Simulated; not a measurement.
# AlRh with Si on a Al site: spectral function in the small cell's zone, part 2 of 3

Aim: the bands of AlRh with Si on a Al site unfolded onto the small cell's zone, to see what the defect does to them.

DFT, r2SCAN, plane-wave PAW, default files, scalar-relativistic.

So far. Step 2 (The host crystal): The DOS rests on a finite mesh, so a small value at the Fermi level is uncertain. At the Fermi level the DOS is 0.41 states/eV a cell, and on the broadened curves Rh 4d holds 63 % of the total there.

## Step 3: Relaxing the atoms

System of this step: Al7SiRh8. The cell holds 16 atoms: 8 Rh, 7 Al and 1 Si. Its edges and angles: a = 5.955 Å, b = 5.955 Å, c = 5.955 Å, α = 90.0°, β = 90.0°, γ = 90.0°. It derives from AlRh. How the cell was made: dopant; site: Al; dopant: Si. Nearest the centre at fractional (0.500, 0.000, 0.000): Si13 at 0.00 Å, Rh5 at 2.58 Å, Rh3 at 2.58 Å, Rh1 at 2.58 Å, Rh7 at 2.58 Å, Rh6 at 2.58 Å, Rh8 at 2.58 Å, Rh2 at 2.58 Å.

Atoms near a foreign or missing neighbour move off the ideal sites, so they are relaxed first.

Input file input.yaml:

```yaml
crystal:
  lattice:
    - [5.95464494, 0.0, 0.0]
    - [0.0, 5.95464494, 0.0]
    - [0.0, 0.0, 5.95464494]
  atoms:
    - { symbol: Rh, position: [0.25, 0.25, 0.25] }
    - { symbol: Rh, position: [0.25, 0.25, 0.75] }
    - { symbol: Rh, position: [0.25, 0.75, 0.25] }
    - { symbol: Rh, position: [0.25, 0.75, 0.75] }
    - { symbol: Rh, position: [0.75, 0.25, 0.25] }
    - { symbol: Rh, position: [0.75, 0.25, 0.75] }
    - { symbol: Rh, position: [0.75, 0.75, 0.25] }
    - { symbol: Rh, position: [0.75, 0.75, 0.75] }
    - { symbol: Al, position: [0.0, 0.0, 0.0] }
    - { symbol: Al, position: [0.0, 0.0, 0.5] }
    - { symbol: Al, position: [0.0, 0.5, 0.0] }
    - { symbol: Al, position: [0.0, 0.5, 0.5] }
    - { symbol: Si, position: [0.5, 0.0, 0.0] }
    - { symbol: Al, position: [0.5, 0.0, 0.5] }
    - { symbol: Al, position: [0.5, 0.5, 0.0] }
    - { symbol: Al, position: [0.5, 0.5, 0.5] }
kpoints:
  mp_grid: { grid: [6, 6, 6] }
scf:
  occupations: { method: fermi_dirac, width: 0.05 }
  n_extra_bands: 18
hamiltonian:
  xc: r2scan
  pseudopotentials: { kind: paw }
output:
  forces: true
relax:
  f_tol: 0.04
  max_steps: 40
```

Run with:

```
$ dft run input.yaml --threads 4 --pin off --max-ram 10240MiB --backend cpu --events-out ev --progress --plain --runs-dir out
```

Numbers of over 12 decimals in the logs are rounded to 6 here.

What it wrote:

```text
[...]
Crystal: 16 atoms, lattice volume = 211.139 Å³
Basis set: ecut = 500 eV, 5377 PW (Γ), exchange–correlation on 180×180×180 points (64 copies of the dense FFT grid, shifted against one another)
Bands: 99, of which v1, the nominal top of the filled ones, is band 81 counted from 1 (80 counted from 0)
Symmetry: 48 space group operations
[...]
k-points: 20 of 216
[...]
SCF iter   1: F=—  HF=-55761.423021 eV  |F-HF|=—  |Δ(HF+E_count)|=         —  Δρ=8.48e-3  dr2=1.57e-1  dr2_τ=1.77e-1  ethr=1.77e-3  ⟨swp⟩=7.5  Hψ=8085  notcnv=0  defer=26
[...]
SCF iter   6: F=-55761.548302 eV  HF=-55761.548304 eV  |F-HF|=1.97e-6  |Δ(HF+E_count)|=   7.84e-6  Δρ=3.34e-5  dr2=2.97e-6  dr2_τ=1.78e-7  ethr=1.67e-8  ⟨swp⟩=3.0  Hψ=5128  notcnv=0
SCF 1 converged in 6 iterations: F = -55761.548302 eV  dr2 = 2.97e-6
[...]
relax step   1: F+E_penalty+E_count = -55761.54830188 eV  Δ(F+E_penalty+E_count) = +0.000e0 eV  max|allowed force component| = 3.493e-1 eV/Å  Δτ_max = 0.0000 Å  (6 SCF iters, dr2 threshold 4.00e-5 eV, accepted)
[...]
iter 1 solved again at ethr=7.59e-5 eV; its pass at ethr=3.10e-3 eV (dr2=1.22e-1 eV) is discarded
[...]
SCF iter   7: F=-55761.625104 eV  HF=-55761.625105 eV  |F-HF|=4.20e-7  |Δ(HF+E_count)|=   1.73e-6  Δρ=2.82e-5  dr2=1.67e-6  dr2_τ=9.29e-8  ethr=4.74e-9  ⟨swp⟩=4.0  Hψ=5935  notcnv=0
SCF 2 converged in 7 iterations: F = -55761.625104 eV  dr2 = 1.67e-6
[...]
relax step   2: F+E_penalty+E_count = -55761.62510442 eV  Δ(F+E_penalty+E_count) = -7.680e-2 eV  max|allowed force component| = 7.867e-2 eV/Å  Δτ_max = 0.0408 Å  (7 SCF iters, dr2 threshold 7.63e-6 eV, accepted)
SCF iter   1: F=—  HF=-55761.597519 eV  |F-HF|=—  |Δ(HF+E_count)|=         —  Δρ=1.30e-3  dr2=3.82e-3  dr2_τ=7.48e-2  ethr=2.47e-5  ⟨swp⟩=3.9  Hψ=3829  notcnv=0  defer=147
[...]
SCF iter   7: F=-55761.629130 eV  HF=-55761.629130 eV  |F-HF|=5.87e-9  |Δ(HF+E_count)|=   5.87e-8  Δρ=4.57e-6  dr2=4.18e-8  dr2_τ=2.95e-9  ethr=6.21e-11  ⟨swp⟩=4.0  Hψ=6263  notcnv=0
SCF 3 converged in 7 iterations: F = -55761.629130 eV  dr2 = 4.18e-8
[...]
relax step   3: F+E_penalty+E_count = -55761.62912953 eV  Δ(F+E_penalty+E_count) = -4.025e-3 eV  max|allowed force component| = 4.705e-4 eV/Å  Δτ_max = 0.0075 Å  (7 SCF iters, accepted)
[...]
SCF iter   2: F=-55761.629130 eV  HF=-55761.629130 eV  |F-HF|=2.10e-9  |Δ(HF+E_count)|=   2.98e-9  Δρ=2.97e-6  dr2=1.71e-8  dr2_τ=1.16e-9  ethr=2.60e-11  ⟨swp⟩=3.0  Hψ=4651  notcnv=0
SCF 4 converged in 2 iterations: F = -55761.629130 eV  dr2 = 1.71e-8
[...]
SCF converged after 2 iterations
Free energy (F): -55761.629130 eV
[...]
Internal energy: -55761.573059 eV  (E = F + TS)
E sigma→0 (E₀):  -55761.601094 eV
Entropy (-TS):   -0.056071 eV (-3.504 meV/atom)
Fermi energy:    17.318177 eV
[...]
--- Forces (eV/Å), atoms counted from 1 ---
  atom   1  Rh     0.00044614    -0.00044614    -0.00044614
  atom   2  Rh     0.00044614    -0.00044614     0.00044614
  atom   3  Rh     0.00044614     0.00044614    -0.00044614
  atom   4  Rh     0.00044614     0.00044614     0.00044614
  atom   5  Rh    -0.00044614    -0.00044614    -0.00044614
  atom   6  Rh    -0.00044614    -0.00044614     0.00044614
  atom   7  Rh    -0.00044614     0.00044614    -0.00044614
  atom   8  Rh    -0.00044614     0.00044614     0.00044614
  atom   9  Al     0.00000000    -0.00000000     0.00000000
  atom  10  Al    -0.00000000     0.00000000     0.00000000
  atom  11  Al    -0.00000000     0.00000000     0.00000000
  atom  12  Al     0.00000000    -0.00000000    -0.00000000
  atom  13  Si     0.00000000     0.00000000     0.00000000
  atom  14  Al    -0.00000000     0.00000000    -0.00000000
  atom  15  Al    -0.00000000    -0.00000000     0.00000000
  atom  16  Al    -0.00000000     0.00000000    -0.00000000
  max |Σ_I F_I| component: 3.31e-18 eV/Å
--- Relaxed structure (3 steps of the walk, 3 accepted, 0 SCFs on fresh bases) ---
  F+E_penalty+E_count = -55761.62912953 eV   max|allowed force component| = 4.705e-4 eV/Å
  atoms:
    - { symbol: Rh, position: [0.253229, 0.246771, 0.246771] }
    - { symbol: Rh, position: [0.253229, 0.246771, 0.753229] }
    - { symbol: Rh, position: [0.253229, 0.753229, 0.246771] }
    - { symbol: Rh, position: [0.253229, 0.753229, 0.753229] }
    - { symbol: Rh, position: [0.746771, 0.246771, 0.246771] }
    - { symbol: Rh, position: [0.746771, 0.246771, 0.753229] }
    - { symbol: Rh, position: [0.746771, 0.753229, 0.246771] }
    - { symbol: Rh, position: [0.746771, 0.753229, 0.753229] }
    - { symbol: Al, position: [0, 0, 0] }
    - { symbol: Al, position: [0, 0, 0.5] }
    - { symbol: Al, position: [0, 0.5, 0] }
    - { symbol: Al, position: [0, 0.5, 0.5] }
    - { symbol: Si, position: [0.5, 0, 0] }
    - { symbol: Al, position: [0.5, 0, 0.5] }
    - { symbol: Al, position: [0.5, 0.5, 0] }
    - { symbol: Al, position: [0.5, 0.5, 0.5] }
```

The job ended after 23 s (4 threads of AMD EPYC 7B13 (Zen 3), shared host; peak memory 1.5 GiB; 89 s of CPU time).

This run has no spin polarisation although its electron count is odd.

Step by step:

| step | energy less that of the first step (eV) | largest force component (eV/Å) |
| --- | --- | --- |
| 1 | 0.0000 | 0.3493 |
| 2 | -0.0768 | 0.0787 |
| 3 | -0.0808 | 0.0005 |

Forces are held to the 48 operations that the run works with; a distortion that breaks them can't arise in this run.

The atoms that moved most (Å):

| atom | dx | dy | dz | length |
| --- | --- | --- | --- | --- |
| Rh6 | -0.019 | -0.019 | 0.019 | 0.033 |
| Rh7 | -0.019 | 0.019 | -0.019 | 0.033 |
| Rh5 | -0.019 | -0.019 | -0.019 | 0.033 |
| Rh1 | 0.019 | -0.019 | -0.019 | 0.033 |
| Rh4 | 0.019 | 0.019 | 0.019 | 0.033 |
| Rh3 | 0.019 | 0.019 | -0.019 | 0.033 |
| Rh2 | 0.019 | -0.019 | 0.019 | 0.033 |
| Rh8 | -0.019 | 0.019 | 0.019 | 0.033 |

Numbers from this step:

```yaml
free_energy: -55761.6291 eV
energy_at_zero_smearing: -55761.6011 eV
smearing_term_ts: 0.05607 eV
fermi_energy: 17.32 eV
```

The relaxation ends 5.1 meV an atom lower, with a largest force component of 4.7e-4 eV/Å.

## Step 4: Unfolding onto the small cell

The supercell folds the bands of 8 small cells together. Projecting each state on the small cell's wave vectors undoes that and gives the initial-state part of what angle-resolved photoemission maps, without matrix elements.

Input file input.yaml:

```yaml
crystal:
  lattice:
    - [5.95464494, 0.0, 0.0]
    - [0.0, 5.95464494, 0.0]
    - [0.0, 0.0, 5.95464494]
  atoms:
    - { symbol: Rh, position: [0.2532289468, 0.2467710532, 0.2467710532] }
    - { symbol: Rh, position: [0.2532289468, 0.2467710532, 0.7532289468] }
    - { symbol: Rh, position: [0.2532289468, 0.7532289468, 0.2467710532] }
    - { symbol: Rh, position: [0.2532289468, 0.7532289468, 0.7532289468] }
    - { symbol: Rh, position: [0.7467710532, 0.2467710532, 0.2467710532] }
    - { symbol: Rh, position: [0.7467710532, 0.2467710532, 0.7532289468] }
    - { symbol: Rh, position: [0.7467710532, 0.7532289468, 0.2467710532] }
    - { symbol: Rh, position: [0.7467710532, 0.7532289468, 0.7532289468] }
    - { symbol: Al, position: [0.0, 0.0, 0.0] }
    - { symbol: Al, position: [0.0, 0.0, 0.5] }
    - { symbol: Al, position: [0.0, 0.5, 0.0] }
    - { symbol: Al, position: [0.0, 0.5, 0.5] }
    - { symbol: Si, position: [0.5, 0.0, 0.0] }
    - { symbol: Al, position: [0.5, 0.0, 0.5] }
    - { symbol: Al, position: [0.5, 0.5, 0.0] }
    - { symbol: Al, position: [0.5, 0.5, 0.5] }
kpoints:
  mp_grid: { grid: [6, 6, 6] }
scf:
  occupations: { method: fermi_dirac, width: 0.05 }
  n_extra_bands: 18
hamiltonian:
  xc: r2scan
  pseudopotentials: { kind: paw }
output:
  forces: true
  stress: true
  dos:
    projected: true
    de: 0.05
    e_range: [-30, 12]
    method: { smearing: { sigma: 0.1, scheme: gaussian } }
  eigenstates:
    kpoints:
      - [0.0, 0.0, 0.0]
      - [0.0, 0.16666667, 0.0]
      - [0.0, 0.33333333, 0.0]
      - [0.0, 0.5, 0.0]
      - [0.0, -0.33333333, 0.0]
      - [0.0, -0.16666667, 0.0]
      # [... 31 more points ...]
      - [0.0, 0.0, 0.33333333]
      - [0.0, 0.0, 0.16666667]
    e_range: [-9.0, 4.0]
    unfold: { supercell_matrix: [[2, 0, 0], [0, 2, 0], [0, 0, 2]] }
```

What it wrote:

```text
[...]
Crystal: 16 atoms, lattice volume = 211.139 Å³
Basis set: ecut = 500 eV, 5377 PW (Γ), exchange–correlation on 180×180×180 points (64 copies of the dense FFT grid, shifted against one another)
Bands: 99, of which v1, the nominal top of the filled ones, is band 81 counted from 1 (80 counted from 0)
Symmetry: 48 space group operations
[...]
k-points: 20 of 216
[...]
SCF iter   1: F=—  HF=-55761.500733 eV  |F-HF|=—  |Δ(HF+E_count)|=         —  Δρ=8.44e-3  dr2=1.52e-1  dr2_τ=1.77e-1  ethr=1.77e-3  ⟨swp⟩=7.0  Hψ=7971  notcnv=0  defer=28
[...]
SCF iter   7: F=-55761.629130 eV  HF=-55761.629130 eV  |F-HF|=4.55e-8  |Δ(HF+E_count)|=   5.37e-7  Δρ=7.05e-6  dr2=8.79e-8  dr2_τ=5.27e-9  ethr=6.21e-11  ⟨swp⟩=10.9  Hψ=10397  notcnv=0
SCF 1 converged in 7 iterations: F = -55761.629130 eV  dr2 = 8.79e-8
[...]
NSCF: frozen V_eff on 39 k-points
SCF converged after 7 iterations
Free energy (F): -55761.629130 eV
[...]
Internal energy: -55761.573058 eV  (E = F + TS)
E sigma→0 (E₀):  -55761.601094 eV
Entropy (-TS):   -0.056071 eV (-3.504 meV/atom)
Fermi energy:    17.318145 eV
[...]
--- Forces (eV/Å), atoms counted from 1 ---
  atom   1  Rh     0.00045732    -0.00045732    -0.00045732
  atom   2  Rh     0.00045732    -0.00045732     0.00045732
  atom   3  Rh     0.00045732     0.00045732    -0.00045732
  atom   4  Rh     0.00045732     0.00045732     0.00045732
  atom   5  Rh    -0.00045732    -0.00045732    -0.00045732
  atom   6  Rh    -0.00045732    -0.00045732     0.00045732
  atom   7  Rh    -0.00045732     0.00045732    -0.00045732
  atom   8  Rh    -0.00045732     0.00045732     0.00045732
  atom   9  Al     0.00000000     0.00000000     0.00000000
  atom  10  Al     0.00000000     0.00000000    -0.00000000
  atom  11  Al    -0.00000000     0.00000000    -0.00000000
  atom  12  Al     0.00000000    -0.00000000    -0.00000000
  atom  13  Si     0.00000000     0.00000000     0.00000000
  atom  14  Al     0.00000000     0.00000000    -0.00000000
  atom  15  Al     0.00000000    -0.00000000     0.00000000
  atom  16  Al     0.00000000     0.00000000     0.00000000
  max |Σ_I F_I| component: 5.42e-18 eV/Å
--- Stress (GPa, compression-positive) ---
       -1.115337      -0.000000       0.000000
       -0.000000      -1.115337       0.000000
        0.000000       0.000000      -1.115337
  P = ⅓ Tr σ = -1.1153 GPa (-11.153 kbar)
--- Band table (eV; the first three rows and the last of 20) ---
  k-point 0: bands = [... 77 lower, 16.6330, 16.6330, 16.6330, 16.7157, 16.7157, 17.4572, 17.4572, 17.4572, ... 14 higher]
  k-point 1: bands = [... 77 lower, 16.2196, 16.6385, 16.7102, 16.8121, 16.8121, 17.4480, 17.4480, 17.5095, ... 14 higher]
  k-point 2: bands = [... 77 lower, 16.2724, 16.6533, 16.6954, 17.1076, 17.1076, 17.4128, 17.4128, 17.8192, ... 14 higher]
  k-point 19: bands = [... 77 lower, 14.1965, 14.1965, 14.2369, 20.1464, 20.1464, 20.1464, 20.2227, 20.9086, ... 14 higher]
```

Run time: 25 s. Hardware: 4 threads; peak memory 1.6 GiB; 97 s of CPU time.

Numbers from this step:

* pressure: -1.115 GPa
* share of occupied states in no projected shell: 0.011 of the occupied states in the window
* DOS at the Fermi level: 6.539 states/eV/cell

A(k,E), total over k along the path and E. Zero: Fermi level.

Ten even steps from '_' (0.01 eV⁻¹) to '@' (4.00 eV⁻¹), each cell a mean:
```
____________________________________....++__________++..____
____..______________..________________----__________--______
____..________________________________..::--______..::::____
____....____________..____________________::..______________
______::----::____::________________::____..------..__==____
____________..--::__________________..::....______------::..
______________....__________________..++++__..____..--::**::
____________________________________++__..::..______..__..__
@@++------::__________..**@@--____::::____::__..--..__....::
::**..____::::______::****::%%::__--..____--::--________....
__..++______--********--..____%%++**______..----..____..__==
____--**++**##@@@@##--::______::##__________--__==::__..__**
______..----==....::::______________________..----..____--::
______::----________::..______::--____________--==..____::::
..--==::______::--__..++--..--**==::________....________++--
**++--______....__::::::++**==__..--______..--________--____
____..______..____....____________::--__..==..______..--____
______::____..______________________==@@@@--....__++##..____
________::::..____________________..--::::--::--::::::--____
________--==::::::..______________::________..::==..__..::::
________::______....____________________________....______..
______..____________..__________::__________________________
```
Columns: k along the path (Å⁻¹) from 0 to 7.98 (not evenly spaced); rows upwards: E (eV) from -8.7 to 2.33.

Peaks of A(k,E) at the labelled points: for each region the eleven nearest the zero at most, each over 6 % of that point's highest, and the highest may be left out; weight and spread sum the levels within three half widths or 0.3 eV, so near peaks share levels. Peaks of the spectral function:

| point | weight on | E (eV) | A (1/eV) | weight near the peak | rms spread of levels (eV) |
| --- | --- | --- | --- | --- | --- |
| Γ | total | -5.36 | 6.262 | 1.975 | 0 |
| Γ | total | -2.02 | 9.349 | 2.957 | 0.01 |
| X | total | -7.8 | 3.168 | 0.976 | 0.008 |
| X | total | -7.36 | 1.023 | 0.835 | 0.102 |
| X | total | -7.12 | 2.255 | 0.835 | 0.102 |
| X | total | -4.6 | 3.226 | 0.992 | 0.019 |
| X | total | -3.74 | 3.516 | 1.806 | 0.088 |
| X | total | -3.6 | 3.905 | 1.977 | 0.128 |
| X | total | -1.8 | 3.14 | 0.999 | 0.028 |
| X | total | 0.14 | 3.141 | 0.982 | 0 |
| M | total | -7.72 | 2.166 | 0.67 | 0.011 |
| M | total | -7.38 | 0.683 | 0.163 | 0.047 |
| M | total | -4.86 | 3.207 | 1.001 | 0.028 |
| M | total | -3.74 | 0.94 | 0.17 | 0.045 |
| M | total | -3.24 | 7.897 | 2.789 | 0.045 |
| M | total | -2.9 | 3.849 | 0.992 | 0 |
| M | total | -0.68 | 3.168 | 0.994 | 0.009 |
| R | total | -6.58 | 9.112 | 2.867 | 0 |
| R | total | -0.6 | 6.28 | 1.971 | 0.005 |
| R | total | 1.3 | 2.866 | 0.881 | 0 |

The DOS has structure finer than the step of the table below, so its rows give means over 0.5 eV, whole bins alone (the curve runs from -13.8 to 4.72 eV). Peaks (eV: height): total -5.17: 19.2, -4.58: 16.1, -2.67: 25.0, 0.23: 12.8; Rh 4d -5.17: 15.0, -4.58: 13.7, -3.67: 19.3, -2.67: 22.1; Al 3p -5.58: 4.36, -4.17: 2.61, -3.48: 2.31, 0.23: 2.98; Al 3s -7.58: 2.57, -7.28: 3.08, 3.92: 3.42, 4.22: 3.53; Rh 5s -11.47: 0.768, -9.78: 1.09, -9.07: 0.760, 3.92: 2.83.

* holds the states left over by the projection beside any projected weight of its own. The DOS by E, zero at the Fermi level; means over each step; 7 of 8 lines; values in states/eV/cell:

| E (eV) | total | Rh 4d | Al 3p | Al 3s | Rh 5s | Si 3p | Rh 5p* |
| --- | --- | --- | --- | --- | --- | --- | --- |
| -13.0 | 0 | 0 | 0 | 0 | 0 | 0 | 0 |
| -12.5 | 0.00109 | 0 | 6.0e-6 | 2.4e-4 | 6.3e-4 | 0 | 0 |
| -12.0 | 0.398 | 0.00715 | 0.0243 | 0.0816 | 0.204 | 0.00144 | 0.00195 |
| -11.5 | 1.52 | 0.0526 | 0.242 | 0.236 | 0.580 | 0.00889 | 0.0156 |
| -11.0 | 1.92 | 0.133 | 0.455 | 0.162 | 0.468 | 0.00869 | 0.0299 |
| -10.5 | 0.367 | 0.0194 | 0.0876 | 0.0737 | 0.105 | 0.0109 | 0.00548 |
| -10.0 | 1.88 | 0.0944 | 0.447 | 0.539 | 0.547 | 0.0761 | 0.0291 |
| -9.5 | 1.98 | 0.185 | 0.477 | 0.531 | 0.442 | 0.0760 | 0.0359 |
| -9.0 | 3.05 | 0.378 | 0.818 | 0.872 | 0.570 | 0.179 | 0.0612 |
| -8.5 | 3.45 | 0.582 | 0.976 | 1.01 | 0.502 | 0.182 | 0.0711 |
| -8.0 | 5.11 | 1.48 | 1.25 | 1.49 | 0.454 | 0.252 | 0.100 |
| -7.5 | 8.46 | 3.87 | 1.45 | 2.40 | 0.275 | 0.295 | 0.132 |
| -7.0 | 5.15 | 2.57 | 0.980 | 1.04 | 0.134 | 0.352 | 0.0629 |
| -6.5 | 5.20 | 2.44 | 1.14 | 0.582 | 0.216 | 0.711 | 0.0705 |
| -6.0 | 7.74 | 4.47 | 1.90 | 0.328 | 0.302 | 0.625 | 0.0831 |
| -5.5 | 15.5 | 9.88 | 3.71 | 0.547 | 0.579 | 0.516 | 0.200 |
| -5.0 | 16.4 | 12.9 | 2.56 | 0.208 | 0.243 | 0.277 | 0.233 |
| -4.5 | 12.8 | 10.5 | 1.82 | 0.0322 | 0.0247 | 0.190 | 0.159 |
| -4.0 | 13.2 | 10.9 | 1.66 | 0.0478 | 0.193 | 0.293 | 0.172 |
| -3.5 | 21.0 | 18.0 | 2.02 | 0.130 | 0.267 | 0.308 | 0.257 |
| -3.0 | 24.2 | 21.5 | 1.71 | 0.136 | 0.426 | 0.189 | 0.290 |
| -2.5 | 22.0 | 19.2 | 1.79 | 0.124 | 0.258 | 0.196 | 0.410 |
| -2.0 | 11.1 | 9.41 | 1.08 | 0.0800 | 0.179 | 0.141 | 0.231 |
| -1.5 | 3.81 | 2.66 | 0.717 | 0.0573 | 0.0714 | 0.110 | 0.191 |
| -1.0 | 2.80 | 1.76 | 0.614 | 0.0373 | 0.115 | 0.0986 | 0.171 |
| -0.5 | 2.60 | 1.86 | 0.438 | 0.0374 | 0.0695 | 0.0950 | 0.103 |
| 0.0 | 7.78 | 5.17 | 1.71 | 0.0870 | 0.272 | 0.327 | 0.177 |
| 0.5 | 7.78 | 4.41 | 2.08 | 0.309 | 0.358 | 0.337 | 0.196 |
| 1.0 | 5.42 | 2.26 | 1.92 | 0.309 | 0.188 | 0.318 | 0.361 |
| 1.5 | 3.90 | 1.25 | 1.44 | 0.455 | 0.106 | 0.247 | 0.279 |
| 2.0 | 3.66 | 0.944 | 1.44 | 0.429 | 0.0590 | 0.240 | 0.430 |
| 2.5 | 2.62 | 0.552 | 0.975 | 0.498 | 0.0414 | 0.0933 | 0.245 |
| 3.0 | 4.20 | 0.659 | 1.49 | 0.622 | 0.204 | 0.223 | 0.461 |
| 3.5 | 2.80 | 0.481 | 0.485 | 0.501 | 0.753 | 0.0642 | 0.385 |
| 4.0 | 9.23 | 1.42 | 1.40 | 2.71 | 2.17 | 0.373 | 1.07 |

(Part 2 of 3 ends here.)

[Logs are printed without paths, hosts, clocks, repeated set-up lines and the standing remarks that a program may print on its own settings, such as how far it seeks lower states.]

[Hosts, paths, dates, database ids (printed as entryN), source tags and the programs' standing remarks are cut or masked in the printed files.]

[Maps of the electrostatic potential energy from the program leave out the sawtooth potential of an applied field or a dipole correction, so their vacuum need not be flat; work functions include it.]
